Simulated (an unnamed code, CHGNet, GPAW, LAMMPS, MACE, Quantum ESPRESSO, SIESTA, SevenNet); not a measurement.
# SIESTA on glassy 55SiO2-9Al2O3-9FeO-9MgO-14CaO-5Na2O (mol %) (63 atoms): settings against a plane-wave reference

Aim: run glassy 55SiO2-9Al2O3-9FeO-9MgO-14CaO-5Na2O (mol %) (63 atoms) in SIESTA and see how near its forces come to a plane-wave reference.

Method: the method is named at each step, in SIESTA 5.4.2.

**1. The starting structure**

The cell holds 63 atoms: 12 Si, 4 Al, 2 Fe, 2 Mg, 3 Ca, 2 Na and 38 O. Cell: a = 9.297 Å, b = 9.297 Å, c = 9.297 Å, α = 90.0°, β = 90.0°, γ = 90.0°. 63 atoms (12 Si, 4 Al, 2 Fe, 2 Mg, 3 Ca, 2 Na, 38 O) placed at random at 2.67 g/cm³, melted at 3000 K for 20 ps at fixed volume with the Buckingham and Coulomb pair potential of Guillot and Sator (Geochim. Cosmochim. Acta 71, 1249 (2007)) with the boron terms of Wang et al. (J. Non-Cryst. Solids 498, 294 (2018)). Quenched from 3000 K to 300 K at 1000 K/ps and fixed volume, held 10 ps at zero pressure.

The yardstick, on the same geometry:

```
method                                           : Kohn-Sham DFT, PBE, PAW, plane waves (unnamed code); cutoff 420 eV, Γ point, fermi-dirac smearing of 0.05 eV, spin polarised, started with 2 parallel moments, ending at -8.0 μB in the cell; PAW set soft_2
r.m.s. force component                           : 0.996 eV/Å
longest force                                    : 3.843 eV/Å
pressure                                         : 3.122 GPa
gap (highest filled to lowest empty level) : 0.4164 eV
SCF cycles                                       : 25
time                                             : 27 s on 4 threads of Arm Neoverse V1, shared host
CPU time                                         : 1.8 min
```

**2. PBE, DZP, shift 0.01 Ry, mesh 500 Ry**

Method: Kohn-Sham DFT, PBE, PseudoDojo 0.4.1 norm-conserving pseudopotentials (converted to PSML), numerical atomic orbitals (DZP), diagonalisation.

The .psml files are PseudoDojo norm-conserving potentials that we converted to this format, checked against plane waves on the same files for H, C, O, Si, Ge and Ca alone.

Input file input.fdf:

```
SystemLabel cell
NumberOfAtoms 63
NumberOfSpecies 7
%block ChemicalSpeciesLabel
  1 14 Si
  2 13 Al
  3 26 Fe
  4 12 Mg
  5 20 Ca
  6 11 Na
  7 8 O
%endblock ChemicalSpeciesLabel
LatticeConstant 1.0 Ang
%block LatticeVectors
  9.29724 0.00000 0.00000
  0.00000 9.29724 0.00000
  0.00000 0.00000 9.29724
%endblock LatticeVectors
PAO.BasisSize DZP
PAO.EnergyShift 0.01 Ry
XC.Functional GGA
XC.Authors PBE
MeshCutoff 500 Ry
%block kgrid_Monkhorst_Pack
  1 0 0 0.0
  0 1 0 0.0
  0 0 1 0.0
%endblock kgrid_Monkhorst_Pack
SolutionMethod diagon
OccupationFunction FD
ElectronicTemperature 580 K
SCF.Mixer.Method Pulay
SCF.Mixer.Weight 0.05
SCF.Mixer.History 8
SCF.Mix Hamiltonian
MaxSCFIterations 300
SCF.DM.Tolerance 1e-04
SCF.H.Tolerance 1.0e-3 eV
Spin polarized
%block DM.InitSpin
  17 -4.0
  18 -4.0
%endblock DM.InitSpin
WriteForces T
Write.HirshfeldPop T
Write.VoronoiPop T
Write.DM F
Write.H F
XML.Write F
AtomicCoordinatesFormat Fractional
%block AtomicCoordinatesAndAtomicSpecies
  0.98846 0.39398 0.71751 1
  0.13892 0.72327 0.91862 1
  0.54132 0.67251 0.20406 1
  0.40546 0.07208 0.10884 1
  0.13358 0.05431 0.94816 1
  0.52990 0.01056 0.59434 1
  0.06527 0.11943 0.65145 1
  0.83825 0.52873 0.49328 1
  0.04768 0.99547 0.28655 1
  0.25369 0.77503 0.22065 1
  0.29792 0.45910 0.85827 1
  0.80835 0.67332 0.93727 1
  0.56674 0.57523 0.69769 2
  0.30860 0.16753 0.42071 2
  0.76084 0.43251 0.19127 2
  0.75044 0.86375 0.39354 2
  0.77232 0.04557 0.10822 3
  0.36334 0.42871 0.24807 3
  0.56575 0.85938 0.91590 4
  0.50113 0.37225 0.56529 4
  0.62864 0.27588 0.88988 5
  0.27334 0.82452 0.60287 5
  0.84557 0.80909 0.67920 5
  0.07740 0.35078 0.18928 6
  0.77370 0.22364 0.45077 6
  0.37556 0.66419 0.26712 7
  0.86739 0.43853 0.34963 7
  0.16451 0.70356 0.09277 7
  0.69034 0.48297 0.57161 7
  0.59660 0.50852 0.22533 7
  0.13585 0.84917 0.32928 7
  0.14960 0.39361 0.78926 7
  0.76458 0.25931 0.12864 7
  0.23490 0.12633 0.61598 7
  0.82524 0.70170 0.45334 7
  0.69793 0.64676 0.80067 7
  0.97185 0.26040 0.59977 7
  0.01399 0.96298 0.58851 7
  0.51678 0.69875 0.03387 7
  0.03059 0.11750 0.82577 7
  0.44915 0.43390 0.76972 7
  0.87926 0.97001 0.31607 7
  0.16322 0.89475 0.88528 7
  0.80876 0.56818 0.06782 7
  0.62918 0.81366 0.26762 7
  0.98034 0.67017 0.87630 7
  0.25998 0.63446 0.83298 7
  0.33281 0.92008 0.16021 7
  0.28350 0.12778 0.98745 7
  0.41889 0.00604 0.46125 7
  0.48361 0.93301 0.74446 7
  0.86172 0.37929 0.82814 7
  0.56797 0.18486 0.63686 7
  0.68938 0.95166 0.54937 7
  0.97384 0.53116 0.60462 7
  0.34648 0.34650 0.44222 7
[... 3 atom lines left out ...]
  0.47257 0.67007 0.57678 7
  0.55115 0.04783 0.01882 7
  0.41753 0.18490 0.23502 7
  0.04479 0.02320 0.10531 7
%endblock AtomicCoordinatesAndAtomicSpecies
```

Command:

```bash
> OMP_NUM_THREADS=1 mpirun -np 4 siesta < input.fdf > output.txt
```

Numbers of over 12 decimals in the logs are rounded to 6 here.

The log of the run:

```text
Version         : 5.4.2
reinit: System Name:
reinit: System Label: cell
NOTE on units for spin output:
{S} is the spin magnetic moment, in units of the Bohr magneton,
assuming a g-factor for the electron spin of exactly 2.
The spin magnetic moment is then numerically equal to the charge inbalance,
in units of electrons, between the spin-up and -down channels.
initatom: Reading input for the pseudopotentials and atomic orbitals ----------
Species number:   1 Atomic number:   14 Label: Si
Species number:   2 Atomic number:   13 Label: Al
Species number:   3 Atomic number:   26 Label: Fe
Species number:   4 Atomic number:   12 Label: Mg
Species number:   5 Atomic number:   20 Label: Ca
Species number:   6 Atomic number:   11 Label: Na
Species number:   7 Atomic number:    8 Label: O
Ground state valence configuration (from tables):   3s02  3p02  3d00  4f00
Ground state valence configuration (from tables):   3s02  3p01  3d00  4f00
Ground state valence configuration (from tables):   4s02  4p00  3d06  4f00
Ground state valence configuration (from tables):   3s02  3p00  3d00  4f00
Ground state valence configuration (from tables):   4s02  4p00  3d00  4f00
Ground state valence configuration (from tables):   3s01  3p00  3d00  4f00
Ground state valence configuration (from tables):   2s02  2p04  3d00  4f00
---- Processing specs for species: Si
GGA--PBE XC_GGA_X_PBE--XC_GGA_C_PBE pb
---- Processing specs for species: Al
GGA--PBE XC_GGA_X_PBE--XC_GGA_C_PBE pb
---- Processing specs for species: Fe
GGA--PBE XC_GGA_X_PBE--XC_GGA_C_PBE pb
Semicore shell(s) with  8 electrons included in the valence for Fe
---- Processing specs for species: Mg
GGA--PBE XC_GGA_X_PBE--XC_GGA_C_PBE pb
Semicore shell(s) with  8 electrons included in the valence for Mg
---- Processing specs for species: Ca
GGA--PBE XC_GGA_X_PBE--XC_GGA_C_PBE pb
Semicore shell(s) with  8 electrons included in the valence for Ca
---- Processing specs for species: Na
GGA--PBE XC_GGA_X_PBE--XC_GGA_C_PBE pb
[... lines left out ...]
Total number of electrons:   388.000000
[... lines left out ...]
stepf: Fermi-Dirac step function
        iscf     Eharris(eV)        E_KS(eV)     FreeEng(eV)     dDmax    Ef(eV) dHmax(eV)
[... lines left out ...]
   scf:   13   -34133.112675   -34190.615147   -34190.765535  1.219910 -6.482740102.850340
[...]
scf:   66   -34475.693710   -34475.693703   -34475.707292  0.000708 -4.814955  0.000294
     spin moment: {S} , |S| = {        0.0        0.0   -8.00000 }    -8.00000
   scf:   67   -34475.693704   -34475.693703   -34475.707292  0.000067 -4.814956  0.000273
     spin moment: {S} , |S| = {        0.0        0.0   -8.00000 }    -8.00000
SCF Convergence by DM+H criterion
max |DM_out - DM_in|         :     0.0000669227
max |H_out - H_in|      (eV) :     0.0002726124
SCF cycle converged after 67 iterations
Using DM_out to compute the final energy and forces
siesta: E_KS(eV) =           -34475.6937
siesta: E_KS - E_eggbox =    -34475.6937
siesta: Atomic forces (eV/Ang):
     1   -0.670152   -0.186775    1.182400
     2    0.450006    0.921471    2.351816
     3    2.026726    2.795774   -2.487095
[...]
62   -0.232669    1.517341    1.304010
    63   -0.958991    0.289055   -0.768382
----------------------------------------
   Tot   -0.011239    0.056610   -0.051944
----------------------------------------
   Max    2.922488
   Res    1.119672    sqrt( Sum f_i^2 / 3N )
----------------------------------------
   Max    2.922488    constrained
Stress tensor Voigt[x,y,z,yz,xz,xy] (kbar):      -55.01      -61.19      -51.37      -15.60       -2.82        2.74
(Free)E + p*V (eV/cell)   -34447.6907
Target enthalpy (eV/cell)   -34475.7073
siesta: Program's energy decomposition (eV):
siesta: Ebs     =     -7597.169419
siesta: Eions   =     49565.279237
siesta: Ena     =      6912.164679
siesta: Ekin    =     19987.500133
siesta: Enl     =     -4492.613287
siesta: DEna    =        62.926266
siesta: DUscf   =        27.665486
siesta: Ex      =     -6928.853884
siesta: Ec      =      -479.203858
siesta: Exc     =     -7408.057743
siesta: Eharris =    -34475.693704
siesta: Etot    =    -34475.693703
siesta: FreeEng =    -34475.707292
siesta: Final energy (eV):
siesta:  Band Struct. =   -7597.169419
siesta:       Kinetic =   19987.500133
siesta:       Hartree =   12254.971279
siesta:         Exch. =   -6928.853884
siesta:         Corr. =    -479.203858
siesta:   Exch.-corr. =   -7408.057743
siesta:  Ion-electron =  -43915.481927
siesta:       Ion-ion =  -15394.625446
siesta:         Total =  -34475.693703
siesta:         Fermi =      -4.814956
siesta: Stress tensor (static) (eV/Ang**3):
siesta:    -0.034332    0.001708   -0.001757
siesta:     0.001709   -0.038191   -0.009740
siesta:    -0.001758   -0.009740   -0.032063
siesta: Cell volume =        803.641075 Ang**3
siesta: Pressure (static):
siesta:                Solid            Molecule  Units
siesta:           0.00037970          0.00019781  Ry/Bohr**3
siesta:           0.03486211          0.01816197  eV/Ang**3
siesta:          55.85525782         29.09867746  kBar
    Orbital volume contribution        =          29.629621 eV
    (Free)E + p_basis*V_orbitals       =      -34446.077671 eV
    (Free)Eharris+ p_basis*V_orbitals  =      -34446.077671 eV
Hirshfeld Atomic Populations:
Atom #   charge [q] valence [e]      Sz [e]  Species
     1     0.332561    3.667439   -0.000262  Si
     2     0.434022    3.565978   -0.000500  Si
     3     0.355201    3.644799   -0.009534  Si
[...]
13     0.304540    2.695460   -0.000318  Al
    14     0.286778    2.713222   -0.015916  Al
    15     0.326717    2.673283   -0.019285  Al
[...]
17     0.527184   15.472816   -3.608165  Fe
    18     0.480285   15.519715   -3.567977  Fe
    19     0.412669    9.587331   -0.005373  Mg
    20     0.445240    9.554760   -0.008475  Mg
    21     0.549258    9.450742   -0.007700  Ca
    22     0.503307    9.496693    0.000012  Ca
    23     0.468837    9.531163   -0.000153  Ca
    24     0.303285    8.696715   -0.013214  Na
    25     0.257432    8.742568    0.000268  Na
    26    -0.159280    6.159280   -0.039219  O
    27    -0.244238    6.244238   -0.001607  O
    28    -0.220308    6.220308    0.000888  O
[...]
-------------------------------------------
 Total     0.000002               -8.000000
Voronoi Atomic Populations:
Atom #   charge [q] valence [e]      Sz [e]  Species
[...]
11     0.503792    3.496208   -0.009580  Si
    12     0.468265    3.531735   -0.003754  Si
[...]
15     0.384204    2.615796   -0.012570  Al
    16     0.407615    2.592385    0.001583  Al
    17     0.580063   15.419937   -3.642205  Fe
    18     0.515358   15.484642   -3.606045  Fe
    19     0.481884    9.518116    0.000287  Mg
    20     0.523352    9.476648   -0.002461  Mg
    21     0.505643    9.494357    0.001496  Ca
    22     0.454109    9.545891    0.000005  Ca
    23     0.405078    9.594922   -0.000091  Ca
    24     0.338364    8.661636   -0.008223  Na
    25     0.281788    8.718212    0.002689  Na
[...]
62    -0.316762    6.316762   -0.046351  O
    63    -0.262090    6.262090   -0.027033  O
-------------------------------------------
 Total     0.000002               -8.000000
```

Banners, paths, timers and routine set-up lines are dropped from the logs unmarked, and long logs keep their key lines alone; longer cuts are marked.

Numbers from this run, and their distance from the reference:

```yaml
r_m_s_force_component: 1.12 eV/Å
r_m_s_difference_of_force_components: 249.8 meV/Å
longest_difference_of_force_vectors: 797.1 meV/Å
force_difference_over_r_m_s_force: 25.08 %
slope_of_forces_against_the_reference_s: 1.1
correlation_of_force_components: 0.9789
spacing_of_highest_filled_and_lowest_empty_level: 0.35 eV
gap_difference: -0.0664 eV
pressure: 5.585 GPa
pressure_difference: 2.463 GPa
```

This run lies far from the reference in forces at the same functional.

Length of the force difference by element (eV/Å):

```
element  atoms  mean  most
     Al      4  0.32  0.38
     Ca      3  0.65  0.80
     Fe      2  0.26  0.32
     Mg      2  0.24  0.30
     Na      2  0.12  0.14
      O     38  0.44  0.69
     Si     12  0.33  0.57
```

Levels nearest the highest filled one (eV from it): -1.29, -1.28, -1.20, -1.17, -1.11, -1.06, -0.97, -0.96, -0.81, -0.81, -0.17, 0.00, 0.35, 0.75, 0.84, 0.94, 0.99, 1.02, 1.18, 1.78, 1.85, 2.04, 3.24, 3.58.

The surroundings of O55, picked at random, nearest first, numbered as they follow in the input and with coordinates relative to it.

| atom | x | y | z | distance (Å) | Hirshfeld charge (e) | Fx | Fy | Fz (eV/Å) |
| --- | --- | --- | --- | --- | --- | --- | --- | --- |
| O55 | 0.00 | 0.00 | 0.00 | 0.00 | -0.20 | 0.65 | 0.93 | -0.04 |
| Si8 | -1.26 | -0.02 | -1.04 | 1.63 | 0.39 | 0.03 | 2.89 | -0.67 |
| Si1 | 0.14 | -1.28 | 1.05 | 1.66 | 0.33 | -0.67 | -0.19 | 1.18 |
| O37 | -0.02 | -2.52 | -0.05 | 2.52 | -0.21 | -0.01 | -0.39 | -0.88 |
| O35 | -1.38 | 1.59 | -1.41 | 2.53 | -0.27 | 0.59 | -0.52 | 0.51 |
| O29 | -2.64 | -0.45 | -0.31 | 2.69 | -0.22 | -1.54 | -1.93 | 0.52 |
| O32 | 1.63 | -1.28 | 1.72 | 2.69 | -0.21 | 0.97 | -0.40 | -0.14 |
| O27 | -0.99 | -0.86 | -2.37 | 2.71 | -0.24 | 0.49 | -1.33 | -1.02 |
| O52 | -1.04 | -1.41 | 2.08 | 2.72 | -0.39 | -1.22 | 0.11 | 0.86 |
| O46 | 0.06 | 1.29 | 2.53 | 2.84 | -0.19 | -0.87 | -0.03 | -1.31 |
| Ca23 | -1.19 | 2.58 | 0.69 | 2.93 | 0.47 | 1.11 | 1.13 | 0.37 |

Forces lie 25 % from the reference's; the SCF took 67 steps.

**3. revPBE, PBE potentials, DZP, shift 0.01 Ry, mesh 500 Ry**

Method: Kohn-Sham DFT, revPBE, PseudoDojo 0.4.1 norm-conserving pseudopotentials (converted to PSML), numerical atomic orbitals (DZP), diagonalisation.

input.fdf, as its differences from that of step 2:

```diff
@@ -21,3 +21,3 @@
 XC.Functional GGA
-XC.Authors PBE
+XC.Authors revPBE
 MeshCutoff 500 Ry
```

The log of the run:

```text
Version         : 5.4.2
reinit: System Name:
reinit: System Label: cell
NOTE on units for spin output:
{S} is the spin magnetic moment, in units of the Bohr magneton,
assuming a g-factor for the electron spin of exactly 2.
The spin magnetic moment is then numerically equal to the charge inbalance,
in units of electrons, between the spin-up and -down channels.
initatom: Reading input for the pseudopotentials and atomic orbitals ----------
Species number:   1 Atomic number:   14 Label: Si
Species number:   2 Atomic number:   13 Label: Al
[... lines left out ...]
SCF Convergence by DM+H criterion
[... lines left out ...]
SCF cycle converged after 72 iterations
[... lines left out ...]
   Max    2.970131
[... lines left out ...]
   Max    2.970131    constrained
Stress tensor Voigt[x,y,z,yz,xz,xy] (kbar):      -70.82      -77.87      -68.22      -15.30       -3.16        2.99
[... lines left out ...]
siesta: FreeEng =    -34494.772134
[... lines left out ...]
siesta:         Fermi =      -4.663689
[... lines left out ...]
siesta:          72.30390033         44.47151294  kBar
[... lines left out ...]
    21     0.555616    9.444384   -0.008249  Ca
    22     0.505911    9.494089   -0.000086  Ca
    23     0.469217    9.530783   -0.000226  Ca
    24     0.306243    8.693757   -0.014615  Na
    25     0.258608    8.741392   -0.000140  Na
    26    -0.158604    6.158604   -0.037920  O
    27    -0.245403    6.245403   -0.001633  O
    28    -0.220424    6.220424    0.000680  O
[...]
-------------------------------------------
 Total    -0.000010               -7.999998
Voronoi Atomic Populations:
Atom #   charge [q] valence [e]      Sz [e]  Species
[...]
11     0.504851    3.495149   -0.009610  Si
    12     0.469997    3.530003   -0.003728  Si
[...]
15     0.386875    2.613125   -0.012631  Al
    16     0.410844    2.589156    0.001548  Al
    17     0.589053   15.410947   -3.652819  Fe
    18     0.517928   15.482072   -3.611995  Fe
    19     0.477684    9.522316    0.000301  Mg
    20     0.519225    9.480775   -0.002385  Mg
    21     0.504928    9.495072    0.001241  Ca
    22     0.451010    9.548990   -0.000030  Ca
    23     0.400422    9.599578   -0.000115  Ca
    24     0.339248    8.660752   -0.009527  Na
    25     0.280962    8.719038    0.002360  Na
[...]
62    -0.316647    6.316647   -0.044573  O
    63    -0.263443    6.263443   -0.026005  O
-------------------------------------------
 Total    -0.000010               -7.999998
```

Numbers from this run, and their distance from the reference:

```yaml
r_m_s_force_component: 1.122 eV/Å
r_m_s_difference_of_force_components: 248.9 meV/Å
longest_difference_of_force_vectors: 830.5 meV/Å
force_difference_over_r_m_s_force: 24.98 %
slope_of_forces_against_the_reference_s: 1.103
correlation_of_force_components: 0.9794
spacing_of_highest_filled_and_lowest_empty_level: 0.3734 eV
gap_difference: -0.043 eV
pressure: 7.23 GPa
pressure_difference: 4.108 GPa
```

Against the first run (25 %), the force difference from the reference is 25 %; the model has changed, so this is no error of the program alone.

(Continued in part 2 of 2.)

[Also dropped from logs without a mark: logging warnings of Python, and SIESTA's first energy breakdown and zero terms.]

[Logs are printed without paths, hosts, clocks, repeated set-up lines and the standing remarks that a program may print on its own settings, such as how far it seeks lower states.]

[Hosts, paths, dates, database ids (printed as entryN), source tags and the programs' standing remarks are cut or masked in the printed files.]

[This study's Quantum ESPRESSO runs used version 7.5.]
